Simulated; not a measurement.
# Collinear magnetic orders of TiCo3

Wanted: the moments of TiCo3 and the energy of each order that was tried.

Program: an electronic-structure code. Level of theory: PBEsol; plane-wave spin-polarised DFT, collinear, PAW, self-consistent single point; PAW set soft_1. Results are calculated unless marked as measured.

### 1. The structure

The structure is cubic, space group Pm-3m (No. 221). Conventional cell: a = 3.571 Å, b = 3.571 Å, c = 3.571 Å, α = 90.00°, β = 90.00°, γ = 90.00°. Nearest to Ti lie 12 Co at 2.53 Å. Nearest to Co lie 4 Ti at 2.53 Å and 8 Co at 2.53 Å. Farther neighbours are not listed.

### 2. Order 1, typed as ferro +++

The first start has every moment pointing the same way.

input.yaml reads:

```yaml
crystal:
  lattice:
    - [3.571, 0.0, 0.0]
    - [0.0, 3.571, 0.0]
    - [0.0, 0.0, 3.571]
  atoms:
    - { symbol: Ti, position: [0.0, 0.0, 0.0] }
    - { symbol: Co, position: [0.0, 0.5, 0.5], spin: 2.0 }
    - { symbol: Co, position: [0.5, 0.0, 0.5], spin: 2.0 }
    - { symbol: Co, position: [0.5, 0.5, 0.0], spin: 2.0 }
magnetization:
  spin_polarized: true
kpoints:
  mp_grid: { grid: [12, 12, 12] }
hamiltonian:
  xc: pbesol
  pseudopotentials: { kind: paw, paw: { folder: soft_1 }, xc_functional: pbe }
scf:
  occupations: { method: fermi_dirac, width: 0.1 }
  lower_state_search: "off"
checkpoint:
  write: ground.run
  compress: false
  write_wavefunctions: false
  write_every: 100000
```

Launch:

```bash
dft run input.yaml --threads 4 --pin off --max-ram 8192MiB --backend cpu --events-out ev --progress --plain --runs-dir out
```

Numbers of over 12 decimals in the logs are rounded to 6 here.

Output:

```text
Engine: dft, aarch64-unknown-linux-gnu
Pseudopotentials: kind: paw
Pseudopotential: Ti, paw, valence charge 12, recommended cutoff 420 eV (normal), soft_1/Ti.paw
Pseudopotential: Co, paw, valence charge 17, recommended cutoff 420 eV (normal), soft_1/Co.paw
Functional definition: PBEsol
  exchange = pbesol_x
  correlation = pbesol_c
Crystal: 4 atoms, lattice volume = 45.538 Å³
Basis set: ecut = 420 eV, 895 PW (Γ)
Bands: 42, of which v1, the nominal top of the filled ones, is band 32 counted from 1 (31 counted from 0)
Symmetry: 48 space group operations
Space group: Pm-3m (ITA 221), of the structure as read, at distance tolerance 3.6e-5 Å
Magnetic group: BNS 221.92 (UNI 1594), of the structure as read, at distance tolerance 3.6e-5 Å
k-points: 84 of 1728
Non-local potential: Ti, projectors of the file, l = 0: 3, l = 1: 2, l = 2: 3, l = 3: 1
Non-local potential: Co, projectors of the file, l = 0: 3, l = 1: 2, l = 2: 3, l = 3: 1
PAW form: soft (Blöchl's): semilocal exchange-correlation on the pseudo side does not see the compensation charge
PAW frozen core: Ti, regenerated for the run's functional, and the local potential with it (the file was generated under x = pbe(κ = 0.804, μ = 0.219515), c = pbe(β = 0.066725))
PAW frozen core: Co, regenerated for the run's functional, and the local potential with it (the file was generated under x = pbe(κ = 0.804, μ = 0.219515), c = pbe(β = 0.066725))
PAW one-centre angular grid: Ti, 590 points (default); XC on 64 Gauss nodes
PAW one-centre angular grid: Co, 590 points (default); XC on 64 Gauss nodes
Initial density: superposition of atomic densities (chi_scale 0.1, normalization cell)
Starting moments: Σ|m| = 6 μB on 3 of 4 sites
Initial wavefunctions: pseudopotential atomic-orbital guess
Functional: x = pbesol(κ = 0.804, μ = 0.123457), c = pbesol(β = 0.046)
SCF iter   1: F=—  HF=-17754.174674 eV  |F-HF|=—  |Δ(HF+E_count)|=         —  Δρ=9.57e-2 (↑8.50e-2 ↓9.57e-2)  dr2=3.77e0  dr2_m=2.77e0  M=2.865 μB ∫|m|=3.768 μB  β_m=0.30  ethr=3.10e-3  ⟨swp⟩=5.0  Hψ=21686  notcnv=0
preconditioner: auto → Kerker (q_TF=auto, 2.880 Å⁻¹)  [metal: Δε(μ)=0.005 eV  Ē_g=11.443 eV  σ=0.100 eV  W_gap=0.01  n_scr=18 (ndim 8)  ℏωp=33.5 eV  f_vac=0.000  D(μ)=4.03/eV (n_scr^D=56)]
spin=Collinear: Kerker preconditioning applied to the charge; magnetization (m = ρ↑ − ρ↓) channel mixes plain (no charge-response kernel on spin).
SCF iter   2: F=—  HF=-17753.974702 eV  |F-HF|=—  |Δ(HF+E_count)|=   2.00e-1  Δρ=6.32e-2 (↑6.32e-2 ↓5.67e-2)  dr2=9.72e-1  dr2_m=1.32e0  M=2.847 μB ∫|m|=3.865 μB  β_m=0.30  ethr=3.10e-3  ⟨swp⟩=2.0  Hψ=9637  notcnv=0  defer=248
SCF iter   3: F=—  HF=-17753.919617 eV  |F-HF|=—  |Δ(HF+E_count)|=   5.51e-2  Δρ=4.59e-2 (↑3.56e-2 ↓4.59e-2)  dr2=1.17e-1  dr2_m=6.66e-1  M=2.800 μB ∫|m|=3.902 μB  β_m=0.30  ethr=1.54e-3  ⟨swp⟩=2.6  Hψ=11289  notcnv=0  defer=248
SCF iter   4: F=—  HF=-17753.999682 eV  |F-HF|=—  |Δ(HF+E_count)|=   8.01e-2  Δρ=3.12e-2 (↑2.80e-2 ↓3.12e-2)  dr2=2.70e-2  dr2_m=3.51e-1  M=2.762 μB ∫|m|=3.912 μB  β_m=0.30  ethr=1.85e-4  ⟨swp⟩=2.5  Hψ=9652  notcnv=0  defer=156
SCF iter   5: F=—  HF=-17754.060950 eV  |F-HF|=—  |Δ(HF+E_count)|=   6.13e-2  Δρ=2.96e-2 (↑1.96e-2 ↓2.96e-2)  dr2=1.58e-1  dr2_m=2.31e-1  M=2.702 μB ∫|m|=3.808 μB  β_m=0.30  ethr=4.28e-5  ⟨swp⟩=2.6  Hψ=12021  notcnv=0  defer=155
SCF iter   6: F=—  HF=-17754.068501 eV  |F-HF|=—  |Δ(HF+E_count)|=   7.55e-3  Δρ=1.79e-2 (↑1.79e-2 ↓1.64e-2)  dr2=5.06e-3  dr2_m=1.22e-1  M=2.672 μB ∫|m|=3.828 μB  β_m=0.30  ethr=4.28e-5  ⟨swp⟩=2.3  Hψ=12009  notcnv=0  defer=149
SCF iter   7: F=—  HF=-17754.080710 eV  |F-HF|=—  |Δ(HF+E_count)|=   1.22e-2  Δρ=1.39e-2 (↑1.39e-2 ↓1.36e-2)  dr2=4.82e-4  dr2_m=7.85e-2  M=2.633 μB ∫|m|=3.787 μB  β_m=0.30  ethr=8.03e-6  ⟨swp⟩=1.3  Hψ=7395  notcnv=0  defer=146
Mixer restart at iter 7: flushing history
spin-set hold released at iteration 7 (site moments contracting): the magnetisation degrees of freedom join the quasi-Newton model from the next iteration; the mixer history was flushed
SCF iter   8: F=—  HF=-17754.088137 eV  |F-HF|=—  |Δ(HF+E_count)|=   7.43e-3  Δρ=1.12e-2 (↑1.11e-2 ↓1.12e-2)  dr2=2.40e-4  dr2_m=5.21e-2  M=2.599 μB ∫|m|=3.751 μB  β_m=0.51  ethr=7.65e-7  ⟨swp⟩=2.7  Hψ=12035  notcnv=0  defer=146
SCF iter   9: F=—  HF=-17754.101319 eV  |F-HF|=—  |Δ(HF+E_count)|=   1.32e-2  Δρ=6.95e-3 (↑6.95e-3 ↓2.06e-3)  dr2=1.07e-2  dr2_m=7.90e-3  M=2.461 μB ∫|m|=3.588 μB  β_m=0.60  ethr=3.81e-7  ⟨swp⟩=2.4  Hψ=12773  notcnv=0  defer=146
SCF iter  10: F=—  HF=-17754.101921 eV  |F-HF|=—  |Δ(HF+E_count)|=   6.02e-4  Δρ=3.90e-3 (↑1.69e-3 ↓3.90e-3)  dr2=2.47e-3  dr2_m=3.14e-3  M=2.399 μB ∫|m|=3.497 μB  β_m=0.80  ethr=3.81e-7  ⟨swp⟩=2.4  Hψ=13019  notcnv=0  defer=145
SCF iter  11: F=—  HF=-17754.103275 eV  |F-HF|=—  |Δ(HF+E_count)|=   1.35e-3  Δρ=1.99e-3 (↑1.31e-3 ↓1.99e-3)  dr2=2.20e-4  dr2_m=1.12e-3  M=2.338 μB ∫|m|=3.382 μB  β_m=0.90  ethr=3.81e-7  ⟨swp⟩=2.0  Hψ=10844  notcnv=0  defer=145
SCF iter  12: F=—  HF=-17754.104409 eV  |F-HF|=—  |Δ(HF+E_count)|=   1.13e-3  Δρ=7.64e-4 (↑5.68e-4 ↓7.64e-4)  dr2=3.30e-5  dr2_m=1.82e-4  M=2.246 μB ∫|m|=3.207 μB  β_m=0.95  ethr=3.49e-7  ⟨swp⟩=2.1  Hψ=11622  notcnv=0  defer=145
SCF iter  13: F=—  HF=-17754.104580 eV  |F-HF|=—  |Δ(HF+E_count)|=   1.71e-4  Δρ=2.83e-4 (↑2.06e-4 ↓2.83e-4)  dr2=5.92e-6  dr2_m=2.34e-5  M=2.197 μB ∫|m|=3.123 μB  β_m=0.93  ethr=5.23e-8  ⟨swp⟩=2.3  Hψ=11898  notcnv=0  defer=145
SCF iter  14: F=—  HF=-17754.104603 eV  |F-HF|=—  |Δ(HF+E_count)|=   2.26e-5  Δρ=2.57e-4 (↑2.57e-4 ↓6.00e-5)  dr2=2.25e-5  dr2_m=6.93e-6  M=2.178 μB ∫|m|=3.093 μB  β_m=0.95  ethr=9.39e-9  ⟨swp⟩=2.1  Hψ=11453  notcnv=0  defer=145
SCF iter  15: F=—  HF=-17754.104606 eV  |F-HF|=—  |Δ(HF+E_count)|=   3.21e-6  Δρ=3.92e-5 (↑2.57e-5 ↓3.92e-5)  dr2=1.17e-6  dr2_m=8.91e-8  M=2.164 μB ∫|m|=3.071 μB  β_m=0.98  ethr=9.39e-9  ⟨swp⟩=2.1  Hψ=11031  notcnv=0  defer=145
SCF iter  16: F=—  HF=-17754.104606 eV  |F-HF|=—  |Δ(HF+E_count)|=   1.96e-7  Δρ=3.55e-5 (↑3.55e-5 ↓2.80e-5)  dr2=1.54e-6  dr2_m=7.26e-9  M=2.162 μB ∫|m|=3.068 μB  β_m=0.99  ethr=1.85e-9  ⟨swp⟩=1.7  Hψ=7722  notcnv=0  defer=145
SCF iter  17: F=-17754.104606 eV  HF=-17754.104606 eV  |F-HF|=7.08e-9  |Δ(HF+E_count)|=   1.13e-7  Δρ=3.86e-6 (↑1.54e-6 ↓3.86e-6)  dr2=4.86e-9  dr2_m=8.85e-10  M=2.162 μB ∫|m|=3.069 μB  ethr=1.59e-10  ⟨swp⟩=2.0  Hψ=17633  notcnv=0
SCF 1 converged in 17 iterations: F = -17754.104606 eV  dr2 = 4.86e-9
  greatest PAW one-centre occupation: 1.001 electrons in one spin orbital (limit 2), on the Co atom at site 1 (counted from 0), in its partial waves of l = 1
SCF converged after 17 iterations
Magnetization: 2.1621 μB (32.5811 up, 30.4189 down)
Absolute magnetization: 3.0708 μB (∫|ρ↑−ρ↓|, with the PAW one-centre terms)
Spin contamination: 0.1047 ħ² per cell (⟨S²⟩ above its minimum at these occupations)
Per-site moments (μB) at R_I (Å): [(-0.276852, 1.041595), (0.868111, 1.041595), (0.868111, 1.041595), (0.868111, 1.041595)]
Free energy (F): -17754.104606 eV
Harris-Foulkes:  -17754.104606 eV  (|F-HF|=7.08e-9)
Internal energy: -17753.929545 eV  (E = F + TS)
E sigma→0 (E₀):  -17754.017075 eV
Entropy (-TS):   -0.175062 eV (-43.765 meV/atom)
Fermi energy:    18.197692 eV
--- Per-component energies (eV) ---
  E_band       = -837.172985
  E_kinetic    = 1164.488423
  E_local      = -8974.788036  (includes V_loc(G=0)·N_el)
  E_nonlocal   = 1367.840539
  E_hartree    = 3971.250660
  E_xc         = -393.765338
  E_vxc        = -504.907151  (∫ρ·V_xc dr)
  E_paw        = -5632.098653  (= ΣΔE_a)
  E_vpaw       = -1832.305285  (= ΣTr[D̂ρ^β])
  E_aug_tail   = -0.000184  (compensation charges beyond the density's cutoff)
  E_ewald      = -9257.561599
  E_core_change = 0.704643  (= ΣΔE_core)
  E_smearing   = -0.175062  (= −TS)
  E_closure    = -0.000000  (closes the sum)
  Σ components = -17754.104606   (vs F -17754.104606, Δ=0.00e0)
```

It took 7.1 s on 4 threads of Arm Neoverse V1, shared host; peak memory 0.49 GiB.

Site moment by atom:

| atom | site moment (μB) |
| --- | --- |
| Ti1 | -0.277 |
| Co2 | 0.868 |
| Co3 | 0.868 |
| Co4 | 0.868 |

The run ends ferrimagnetic, with moments up to 0.868 μB.

### 3. Run 2 (ferri ++−)

Now an order with opposed moments, at the same cutoff and smearing.

Edit input.yaml of step 2 so:

```diff
@@ -9,3 +9,3 @@
     - { symbol: Co, position: [0.5, 0.0, 0.5], spin: 2.0 }
-    - { symbol: Co, position: [0.5, 0.5, 0.0], spin: 2.0 }
+    - { symbol: Co, position: [0.5, 0.5, 0.0], spin: -2.0 }
 magnetization:
```

Output:

```text
[...]
Crystal: 4 atoms, lattice volume = 45.538 Å³
Basis set: ecut = 420 eV, 895 PW (Γ)
Bands: 42, of which v1, the nominal top of the filled ones, is band 32 counted from 1 (31 counted from 0)
Symmetry: 16 space group operations
[...]
k-points: 196 of 1728
[...]
Starting moments: Σ|m| = 6 μB on 3 of 4 sites
[...]
SCF iter   1: F=—  HF=-17753.946312 eV  |F-HF|=—  |Δ(HF+E_count)|=         —  Δρ=1.03e-1 (↑1.03e-1 ↓8.49e-2)  dr2=3.51e0  dr2_m=3.07e0  M=1.320 μB ∫|m|=3.478 μB  β_m=0.30  ethr=3.10e-3  ⟨swp⟩=5.0  Hψ=51356  notcnv=0
[...]
SCF iter  45: F=-17754.104606 eV  HF=-17754.104606 eV  |F-HF|=7.64e-9  |Δ(HF+E_count)|=   1.09e-8  Δρ=3.75e-6 (↑8.75e-7 ↓3.75e-6)  dr2=8.24e-9  dr2_m=1.01e-9  M=2.162 μB ∫|m|=3.069 μB  ethr=7.57e-11  ⟨swp⟩=1.0  Hψ=40029  notcnv=0
SCF 1 converged in 45 iterations: F = -17754.104606 eV  dr2 = 8.24e-9
[...]
SCF converged after 45 iterations
an eigenvalue changed by more than its tolerance at an iteration that met the thresholds in force, so the SCF went on 1 time: the last check found none over its tolerance
Magnetization: 2.1623 μB (32.5812 up, 30.4188 down)
Absolute magnetization: 3.0711 μB (∫|ρ↑−ρ↓|, with the PAW one-centre terms)
[...]
Per-site moments (μB) at R_I (Å): [(-0.276888, 1.041595), (0.868191, 1.041595), (0.868191, 1.041595), (0.868189, 1.041595)]
Free energy (F): -17754.104606 eV
[...]
Internal energy: -17753.929549 eV  (E = F + TS)
E sigma→0 (E₀):  -17754.017078 eV
Entropy (-TS):   -0.175057 eV (-43.764 meV/atom)
Fermi energy:    18.197718 eV
[...]
```

Run time: 43 s. Hardware: 4 threads; peak memory 0.73 GiB; 2.8 min of CPU time.

Site moment by atom:

| atom | site moment (μB) |
| --- | --- |
| Ti1 | -0.277 |
| Co2 | 0.868 |
| Co3 | 0.868 |
| Co4 | 0.868 |

The run ends ferrimagnetic, with moments up to 0.868 μB; some typed moments turned over.

### 4. Order 3, typed as antiferro q=(0,0,1/2) +−−++−

Wavevectors q are in fractions of the reciprocal vectors of the first cell as typed.

The cell is doubled to 8 atoms to hold this order.

input.yaml, the sections that differ from step 3:

```yaml
crystal:
  lattice:
    - [3.571, 0.0, 0.0]
    - [0.0, 3.571, 0.0]
    - [0.0, 0.0, 7.142]
  atoms:
    - { symbol: Ti, position: [0.0, 0.0, 0.0] }
    - { symbol: Ti, position: [0.0, 0.0, 0.5] }
    - { symbol: Co, position: [0.0, 0.5, 0.25], spin: 2.0 }
    - { symbol: Co, position: [0.0, 0.5, 0.75], spin: -2.0 }
    - { symbol: Co, position: [0.5, 0.0, 0.25], spin: -2.0 }
    - { symbol: Co, position: [0.5, 0.0, 0.75], spin: 2.0 }
    - { symbol: Co, position: [0.5, 0.5, 0.0], spin: 2.0 }
    - { symbol: Co, position: [0.5, 0.5, 0.5], spin: -2.0 }
kpoints:
  mp_grid: { grid: [12, 12, 6] }
# magnetization, hamiltonian, scf, checkpoint: as in step 3
```

Output:

```text
[...]
Crystal: 8 atoms, lattice volume = 91.075 Å³
Basis set: ecut = 420 eV, 1779 PW (Γ)
Bands: 83, of which v1, the nominal top of the filled ones, is band 63 counted from 1 (62 counted from 0)
Symmetry: 8 space group operations
[...]
k-points: 112 of 864 (time reversal used)
[...]
Starting moments: Σ|m| = 12 μB on 6 of 8 sites
[...]
Free energy (F): -35508.185743 eV
[...]
Internal energy: -35507.813840 eV  (E = F + TS)
E sigma→0 (E₀):  -35507.999791 eV
Entropy (-TS):   -0.371903 eV (-46.488 meV/atom)
Fermi energy:    18.093541 eV
[...]
[key lines of the parts left out:]
SCF converged after 30 iterations
Magnetization: 0.0000 μB (63.0000 up, 63.0000 down)
```

The job ended after 66 s (4 threads; peak memory 1.1 GiB).

The site moment vanishes on all atoms.

The run ends non-magnetic by the rule used here (no moment over 0.15 μB; the largest is 0.000), 2.93 meV an atom above the first run in free energy.

### 5. Run 4 (antiferro q=(0,1/2,1/2) +−+−+−)

The density is converged from the given moments; the state reached depends on that start.

The cell is doubled to 8 atoms to hold this order.

This run holds the same structure in another cell (b 3.571 → 7.142 Å, c 7.142 → 5.050 Å, α 90.0 → 45.0°).

input.yaml, the sections that differ from step 4:

```yaml
crystal:
  lattice:
    - [3.571, 0.0, 0.0]
    - [0.0, 7.142, 0.0]
    - [0.0, 3.571, 3.571]
  atoms:
    - { symbol: Ti, position: [0.0, 0.0, 0.0] }
    - { symbol: Ti, position: [0.0, 0.5, 0.0] }
    - { symbol: Co, position: [0.0, 0.0, 0.5], spin: 2.0 }
    - { symbol: Co, position: [0.0, 0.5, 0.5], spin: -2.0 }
    - { symbol: Co, position: [0.5, 0.75, 0.5], spin: 2.0 }
    - { symbol: Co, position: [0.5, 0.25, 0.5], spin: -2.0 }
    - { symbol: Co, position: [0.5, 0.25, 0.0], spin: 2.0 }
    - { symbol: Co, position: [0.5, 0.75, 0.0], spin: -2.0 }
kpoints:
  mp_grid: { grid: [12, 6, 12] }
# magnetization, hamiltonian, scf, checkpoint: as in step 4
```

Output:

```text
[...]
Crystal: 8 atoms, lattice volume = 91.075 Å³
Basis set: ecut = 420 eV, 1783 PW (Γ)
Bands: 83, of which v1, the nominal top of the filled ones, is band 63 counted from 1 (62 counted from 0)
Symmetry: 4 space group operations
[...]
k-points: 175 of 864 (time reversal used)
[...]
Starting moments: Σ|m| = 12 μB on 6 of 8 sites
[...]
Free energy (F): -35508.185747 eV
[...]
Internal energy: -35507.813843 eV  (E = F + TS)
E sigma→0 (E₀):  -35507.999795 eV
Entropy (-TS):   -0.371904 eV (-46.488 meV/atom)
Fermi energy:    18.093520 eV
[...]
[key lines of the parts left out:]
SCF converged after 26 iterations
Magnetization: 0.0000 μB (63.0000 up, 63.0000 down)
```

Elapsed: 92 s, on 4 threads; peak memory 1.5 GiB.

The run ends non-magnetic by the rule used here (no moment over 0.15 μB; the largest is 0.000), 2.93 meV an atom above the first run in free energy.

### 6. Order 5, typed as antiferro q=(1/2,1/2,1/2) +−+−+−

The density is converged from the given moments; the state reached depends on that start.

The cell is doubled to 8 atoms to hold this order.

This run holds the same structure in another cell (a 3.571 → 7.142 Å, b 7.142 → 5.050 Å, α 45.0 → 60.0°, β 90.0 → 45.0°, γ 90.0 → 45.0°).

input.yaml, the sections that differ from step 5:

```yaml
crystal:
  lattice:
    - [7.142, 0.0, 0.0]
    - [3.571, 3.571, 0.0]
    - [3.571, 0.0, 3.571]
  atoms:
    - { symbol: Ti, position: [0.0, 0.0, 0.0] }
    - { symbol: Ti, position: [0.5, 0.0, 0.0] }
    - { symbol: Co, position: [0.5, 0.5, 0.5], spin: 2.0 }
    - { symbol: Co, position: [0.0, 0.5, 0.5], spin: -2.0 }
    - { symbol: Co, position: [0.0, 0.0, 0.5], spin: 2.0 }
    - { symbol: Co, position: [0.5, 0.0, 0.5], spin: -2.0 }
    - { symbol: Co, position: [0.0, 0.5, 0.0], spin: 2.0 }
    - { symbol: Co, position: [0.5, 0.5, 0.0], spin: -2.0 }
kpoints:
  mp_grid: { grid: [6, 12, 12] }
# magnetization, hamiltonian, scf, checkpoint: as in step 5
```

Output:

```text
[...]
Crystal: 8 atoms, lattice volume = 91.075 Å³
Basis set: ecut = 420 eV, 1807 PW (Γ)
Bands: 83, of which v1, the nominal top of the filled ones, is band 63 counted from 1 (62 counted from 0)
Symmetry: 12 space group operations
[...]
k-points: 98 of 864
[...]
Starting moments: Σ|m| = 12 μB on 6 of 8 sites
[...]
Free energy (F): -35508.185751 eV
[...]
Internal energy: -35507.813848 eV  (E = F + TS)
E sigma→0 (E₀):  -35507.999800 eV
Entropy (-TS):   -0.371904 eV (-46.488 meV/atom)
Fermi energy:    18.093534 eV
[...]
[key lines of the parts left out:]
SCF converged after 22 iterations
Magnetization: 0.0000 μB (63.0000 up, 63.0000 down)
```

Elapsed: 26 s, on 4 threads; peak memory 1.1 GiB; 1.7 min of CPU time.

The run ends non-magnetic by the rule used here (no moment over 0.15 μB; the largest is 0.000), 2.93 meV an atom above the first run in free energy.

### 7. Ranking

Lowest of the starts tried; no proof of the ground state; «order kept» is no where a typed moment turned over or fell under 0.15 μB. Ranking, by row:

| typed order | final state | order kept | energy over the lowest (meV an atom) | energy (meV a magnetic atom) | largest moment (μB) | net moment (μB a cell) | atoms |
| --- | --- | --- | --- | --- | --- | --- | --- |
| ferro +++ | ferrimagnetic | yes | 0 | 0 | 0.868 | 2.162 | 4 |
| ferri ++- | ferrimagnetic | no | 0 | 0 | 0.868 | 2.162 | 4 |
| antiferro q=(1/2,1/2,1/2) +-+-+- | non-magnetic | no | 2.933 | 3.91 | 0 | 0 | 8 |
| antiferro q=(0,1/2,1/2) +-+-+- | non-magnetic | no | 2.933 | 3.911 | 0 | 0 | 8 |
| antiferro q=(0,0,1/2) +--++- | non-magnetic | no | 2.934 | 3.912 | 0 | 0 | 8 |

### 8. Outcome

```yaml
lowest_state_found: ferrimagnetic (typed ferro +++)
largest_site_moment_in_that_state: 0.868 μB
net_moment_a_cell_in_that_state: 2.16 μB
next_state: non-magnetic, 3.91 meV a magnetic atom higher
```

In words: Of the runs that finished, the ferrimagnetic state from the start «ferro +++» lies lowest, with moments up to 0.868 μB, 3.9 meV a magnetic atom below the next, a non-magnetic state. That difference is the free energy gained by forming the moments at this smearing; at zero width it is larger. 4 of 5 starts lost or turned typed moments, so their energies belong to the state reached, not the one typed. These are free energies at a smearing of 0.1 eV; extrapolated to zero width the step to the next state is 5.73 meV a magnetic atom.

**Limits.** Only free energies at a smearing of 0.1 eV are compared; with states at the Fermi level the differences shift at zero width. Only 2 distinct collinear end states were compared; further patterns, canted and longer-period orders are not in the ranking. The cell is a database entry; whether it is the phase that this substance takes at low temperature was not checked, so the results belong to this structure alone. The program's own search for lower states was off in the run that this rests on.

[Logs and program files are shortened in this print: banners, set-up blocks, solver, clock and traceback lines can be left out without a mark of their own.]

[Logs are printed without paths, hosts, clocks, repeated set-up lines and the standing remarks that a program may print on its own settings, such as how far it seeks lower states.]

[Hosts, paths, dates, database ids (printed as entryN), source tags and the programs' standing remarks are cut or masked in the printed files.]

[Where a cell is said to come from a database of computed structures, the database is the Materials Project.]
